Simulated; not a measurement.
# The vacancy V_O in TiO2 (Pbcn) at charge −1, part 2 of 2

How does the lattice of TiO2 (Pbcn) respond to V_O at charge −1, and which states lie at the filling edge? The model is a cell of 96 host atoms with 1 O taken out.

Plane-wave PAW DFT, r2SCAN; relaxation and single points of a defect supercell at fixed charge in a uniform background.

So far: The starting structure; Relaxation, r2SCAN.

### Step 3. Single point on the relaxed structure

Level of this step: plane-wave PAW DFT, r2SCAN; single point of a charged defect supercell on the structure relaxed with r2SCAN; PAW set soft_1.

Defect states can disperse in a cell of this size, so the energy is taken again at a 2×2×2 shifted mesh, on the relaxed structure. This run also reports how far each state near the gap is spread, and the spin density at the nuclei.

The sampling is now a 2×2×2 shifted mesh.

The input, qm1_M1.point/input.yaml:

```yaml
crystal:
  checkpoint: "../qm1_M1.relax.run"
  host: checkpoint
total_charge: -1
basis:
  ecutwfc: 500
  xc_grid: 2
hamiltonian:
  xc: r2scan
  pseudopotentials: { kind: paw, paw: { folder: soft_1 } }
kpoints:
  mp_grid: { grid: [2, 2, 2], shift: [0.5, 0.5, 0.5] }
magnetization:
  spin_polarized: true
  initial_magnetization: 1
  spin_locking: { lock_magnetization: hard }
scf:
  occupations: { method: fermi_dirac, width: 0.01 }
  max_iter: 100
output:
  forces: true
  eigenvalues: true
  charged_corrections:
    epsilon: [8.12, 6.56, 7.66]
    static_epsilon: [96.87, 32.6, 88.33]
    defect_position: [0.385565, 0.559081, 0.540417]
  eigenstates: { localisation: true }
  populations: true
  efg: {}
checkpoint:
  read: "../qm1_M1.relax.run"
  write: "../qm1_M1.point.run"
  compress: false
  write_wavefunctions: false
  write_every: 100000
```

Run with:

```
> dft run input.yaml --threads 8 --pin off --max-ram 15073MiB --backend cpu --events-out ev --progress --plain --runs-dir out
```

Numbers of over 12 decimals in the logs are rounded to 6 here.

The log of the run:

```text
[...]
crystal.checkpoint: the structure is that of <dir>, a `relax` run, at its step 11: its result, under r2scan at a charge of -1 e; 95 atoms read, 0 with a starting moment; crystal.structure_sha256 for this input is
[...]
Crystal: 95 atoms, lattice volume = 981.528 Å³
Basis set: ecut = 500 eV, 24899 PW (Γ), exchange–correlation on 144×162×144 points (8 copies of the dense FFT grid, shifted against one another)
Bands: 477, of which v1, the nominal top of the filled ones, is band 382 counted from 1 (381 counted from 0)
Symmetry: 1 space group operations
[...]
k-points: 4 of 8 (time reversal used)
[...]
Stability of the state it starts from, as read at its close in the collinear treatment: not read, because the mixer in use, unlike msr1, does not test its closes by its own steps (another_mixer); its run was given moments
Starting moments: Σ|m| = 1 μB on 95 of 95 sites; this step starts from the density that it was given
[...]
SCF iter  14: F=-116098.439998 eV  HF=-116098.439998 eV  |F-HF|=4.09e-9  |Δ(HF+E_count)|=   1.08e-8  Δρ=4.85e-7 (↑4.75e-7 ↓4.85e-7)  dr2=5.63e-9  dr2_τ=9.87e-11  dr2_m=2.27e-10  M=1.000 μB ∫|m|=2.134 μB  ethr=2.26e-12  ⟨swp⟩=3.0  Hψ=8952  notcnv=0
SCF 1 converged in 14 iterations: F = -116098.439998 eV  dr2 = 5.63e-9
[...]
this state was not tested for a lower state beside it, because the mixer in use, unlike msr1, does not test its closes by its own steps (another_mixer; see scf.mixing.algorithm and scf.lower_state_search)
SCF converged after 14 iterations
Magnetization: 1.0000 μB (382.0000 up, 381.0000 down)
Absolute magnetization: 2.1466 μB (∫|ρ↑−ρ↓|, with the PAW one-centre terms)
[...]
Per-site moments (μB) at R_I (Å): [(0.017733, 0.767246), (0.012047, 0.763553), (0.00712193, 0.772932), [... 92 left out ...]
Free energy (F): -116098.439998 eV
[...]
Internal energy: -116098.437244 eV  (E = F + TS)
E sigma→0 (E₀):  -116098.438621 eV
Entropy (-TS):   -0.002754 eV (-0.029 meV/atom)
Fermi energy:    11.630877 (↑ 11.630943, ↓ 11.497829) eV
[...]
--- Forces (eV/Å), atoms counted from 1 ---
  atom   1  Ti    -0.01210735     0.01308841    -0.00095007
  atom   2  Ti    -0.01122607     0.03752339     0.03320443
  [... 14 atoms left out ...]
  atom  17  O     -0.00146533     0.01036911     0.00323411
  [... 1 atom left out ...]
  atom  19  O     -0.00939654    -0.00814667     0.00288790
  [... 16 atoms left out ...]
  atom  36  O      0.01267075    -0.01013701     0.01063317
  [... 2 atoms left out ...]
  atom  39  Ti    -0.05020411     0.03491189     0.00245566
  [... 1 atom left out ...]
  atom  41  O     -0.01175368    -0.03411712    -0.00389502
  [... 11 atoms left out ...]
  atom  53  O     -0.02943321     0.00882745     0.05833461
  [... 7 atoms left out ...]
  atom  61  Ti     0.04635088     0.01159291    -0.03476267
  [... 13 atoms left out ...]
  atom  75  Ti    -0.01871910     0.06360852    -0.01069143
  [... 7 atoms left out ...]
  atom  83  O     -0.01024948    -0.02172696    -0.00886745
  [... 9 atoms left out ...]
  atom  93  O     -0.01069029    -0.01491449    -0.01744923
  [... 2 atoms left out ...]
  max |Σ_I F_I| component: 3.20e-3 eV/Å
--- PAW observables at the nuclei: V_zz in 10²¹ V/m², potentials from the cell's mean, atoms counted from 1 ---
  [... 32 lines on atoms farther from the defect left out ...]
  atom  17  O  V_zz =    -2.693349   η = 0.6092   by run symmetry: allowed
            electrostatic potential = -624.996519 V   contact ρ = 2156.062338 e/Å³   contact ρ_s (e/Å³): all electrons -0.021777, valence -0.035752
  [... 2 lines on atoms farther from the defect left out ...]
  atom  19  O  V_zz =    -2.421478   η = 0.6119   by run symmetry: allowed
[...]
atom  36  O  V_zz =    +2.024386   η = 0.8739   by run symmetry: allowed
[...]
atom  39  Ti V_zz =    +7.008498   η = 0.3643   by run symmetry: allowed
[...]
atom  41  O  V_zz =    -2.050545   η = 0.8362   by run symmetry: allowed
[...]
atom  53  O  V_zz =    -3.368762   η = 0.6903   by run symmetry: allowed
[...]
atom  61  Ti V_zz =    +4.624419   η = 0.1892   by run symmetry: allowed
[...]
atom  75  Ti V_zz =    +4.593648   η = 0.2488   by run symmetry: allowed
[...]
atom  83  O  V_zz =    -2.800772   η = 0.4243   by run symmetry: allowed
[...]
atom  93  O  V_zz =    -2.591114   η = 0.5565   by run symmetry: allowed
[...]
F Makov-Payne    = n/a  (the rows are of the electrons' constant alone; dft place-levels tells what screens the charge)
[...]
--- Band table (eV; the first three rows and the last of 8) ---
[...]
[... further k-points left out ...]
--- Löwdin populations: 95 sites ---
  site symbol       q [e]    m [muB]
     0     Ti     10.5674     0.0303
     1     Ti     10.5256     0.0186
  [... 14 atoms left out ...]
    16      O      6.7182    -0.0077
  [... 1 atom left out ...]
    18      O      6.7242    -0.0038
  [... 16 atoms left out ...]
    35      O      6.7265    -0.0169
  [... 2 atoms left out ...]
    38     Ti     10.6627     0.4267
  [... 1 atom left out ...]
    40      O      6.7260    -0.0109
  [... 11 atoms left out ...]
    52      O      6.7271    -0.0017
  [... 7 atoms left out ...]
    60     Ti     10.6325     0.0846
  [... 13 atoms left out ...]
    74     Ti     10.6917    -0.3290
  [... 7 atoms left out ...]
    82      O      6.7253     0.0104
  [... 9 atoms left out ...]
    92      O      6.7301    -0.0035
  [... 2 atoms left out ...]
  spilling = 0.003311 (of n_electrons = 763.000000)
```

Run time: 6.9 min. Hardware: 8 threads of Arm Neoverse V2, shared host; peak memory 9.5 GiB.

Reading the cycles: dr2 is the Hartree energy of the density residual (eV), the measure of convergence; HF is the Harris–Foulkes estimate of the energy, which meets the free energy F at convergence.

Under r2SCAN at a 2×2×2 shifted mesh the largest force component on this structure is 0.07 eV/Å.

States next to the filling edge at the first k-point, on the run's own zero (eigenstates.tsv). The participation number counts the atoms that a state is spread over, of 95; bands count from 0.

```tsv
spin	band	energy (eV)	occupation	participation	largest share on	share
down	375	8.259	1.00	44.4	O94	0.05
down	376	8.274	1.00	47.3	O6	0.05
down	377	8.281	1.00	52.4	O24	0.04
down	378	8.292	1.00	43.4	O69	0.05
down	379	8.374	1.00	59.0	O8	0.03
down	380	11.278	1.00	6.0	Ti75	0.38
down	381	11.720	0.00	26.4	Ti50	0.09
down	382	11.744	0.00	35.0	Ti73	0.06
down	383	11.756	0.00	35.5	Ti25	0.07
down	384	11.761	0.00	37.6	Ti26	0.05
down	385	11.797	0.00	34.8	Ti3	0.07
up	376	8.279	1.00	48.0	O6	0.05
up	377	8.284	1.00	51.8	O24	0.04
up	378	8.296	1.00	42.2	O69	0.05
up	379	8.378	1.00	59.7	O8	0.03
up	380	11.368	1.00	12.4	Ti39	0.18
up	381	11.576	1.00	18.4	Ti39	0.17
up	382	11.682	0.01	32.9	Ti38	0.06
up	383	11.701	0.00	32.4	Ti73	0.07
up	384	11.713	0.00	39.8	Ti25	0.05
up	385	11.737	0.00	29.3	Ti38	0.08
up	386	11.749	0.00	34.2	Ti37	0.07
```

Under r2SCAN at the first k-point of a 2×2×2 shifted mesh, the highest filled state is spin up, spread over 18 of 95 atoms, and the lowest empty one, 0.11 eV above it, is spin up, spread over 33 of 95 atoms.

Valence electrons by atom (Löwdin), nearest atoms first, with the excess over far atoms of the same element, which can also hold differences between inequivalent host sites (the log counts sites from 0):

```tsv
atom	distance from the centre (Å)	electrons	excess
Ti75	2.06	10.692	0.166
Ti39	2.15	10.663	0.137
Ti61	2.16	10.632	0.107
O53	2.57	6.727	0.010
O93	2.57	6.730	0.013
O19	2.69	6.724	0.007
O41	2.72	6.726	0.009
O17	2.75	6.718	0.001
```

The largest moments in the atoms' spheres: Ti39 0.26, Ti75 -0.21, Ti38 0.10, Ti62 0.05, Ti85 0.05, Ti61 0.05 μB.

Isotropic hyperfine couplings from the contact spin densities (Fermi contact term with core polarisation, no dipolar part), the largest:

```tsv
atom	isotope	distance from the centre (Å)	contact spin density (e/Å³)	A (MHz)
Ti38	47Ti	5.39	-0.135	5.1
O44	17O	4.00	0.0407	-3.7
Ti62	47Ti	5.54	-0.0879	3.3
O36	17O	2.79	-0.0348	3.1
O67	17O	3.98	0.0341	-3.1
O83	17O	2.81	0.0315	-2.8
Ti85	47Ti	4.12	-0.0743	2.8
Ti28	47Ti	3.88	-0.0739	2.8
Ti40	47Ti	4.80	-0.0737	2.8
Ti61	47Ti	2.16	0.0687	-2.6
```

From the caveats of place-levels on the r2SCAN run of this state at a 2×2×2 shifted mesh, each cut to its opening words:

- charge −1 (1 μB): it parts from the run at its places by a charge that spreads by about 2.8 Å along one vector (1.6 Å or more is wide), by its potential at epsilon [8.12, 6.56, [...]
- charge −1 (1 μB): its displacements don't fall off away from the defect: farther atoms stand 0.012 Å off the host's places
- charge −1 (1 μB): flagged: stability check not made

### Step 4. Results

- charge: −1
- total moment: 1.00 μB, locked in the input
- energy gained in the first finished relaxation of this state as set up: 1.92 eV, from the randomly displaced start
- largest displacement from the ideal sites: 0.29 Å
- atoms nearest to the centre: Ti 2.06, Ti 2.15, Ti 2.16, O 2.57, O 2.57, O 2.69, O 2.72, O 2.75 Å
- highest filled state at the first k-point: spin up, spread over 18 of 95 atoms
- lowest empty state at the first k-point: 0.11 eV above it, spin up, spread over 33 of 95 atoms

What this shows: At charge −1 the cell relaxes by 1.92 eV from its start (a figure that depends in part on that start) in its first finished relaxation; after the last one (r2SCAN) atoms stand up to 0.29 Å from the ideal sites; at the first k-point the highest filled state is spread over 18 of 95 atoms and the lowest empty one lies 0.11 eV above it. place-levels (r2SCAN) holds charge −1 at 1 μB, and puts (0/−1) at 3.14 eV above the valence top, with a gap of 3.05 eV. The energy fell by 1.924 eV from the randomly displaced start; against the sites as typed, Ti39 ends farthest off, by 0.29 Å, once the mean shift is taken out. Against a neutral run at the same places, place-levels reads the difference in charge as wide (2.76 Å where it is widest against the cell, wide from 1.57 Å); the carrier so read can be that of either run. What this leaves open: r2SCAN makes the gap too small and tends to spread out bound carriers.

[Logs are printed without paths, hosts, clocks, repeated set-up lines and the standing remarks that a program may print on its own settings, such as how far it seeks lower states.]

[Hosts, paths, dates, database ids (printed as entryN), source tags and the programs' standing remarks are cut or masked in the printed files.]

[A defect's name tells the site on which it was built; relaxed atoms can leave that site.]

[For some hosts the program warned that the k-mesh of the response run may be too coarse for force constants and the static dielectric constant; such warnings are not shown here.]
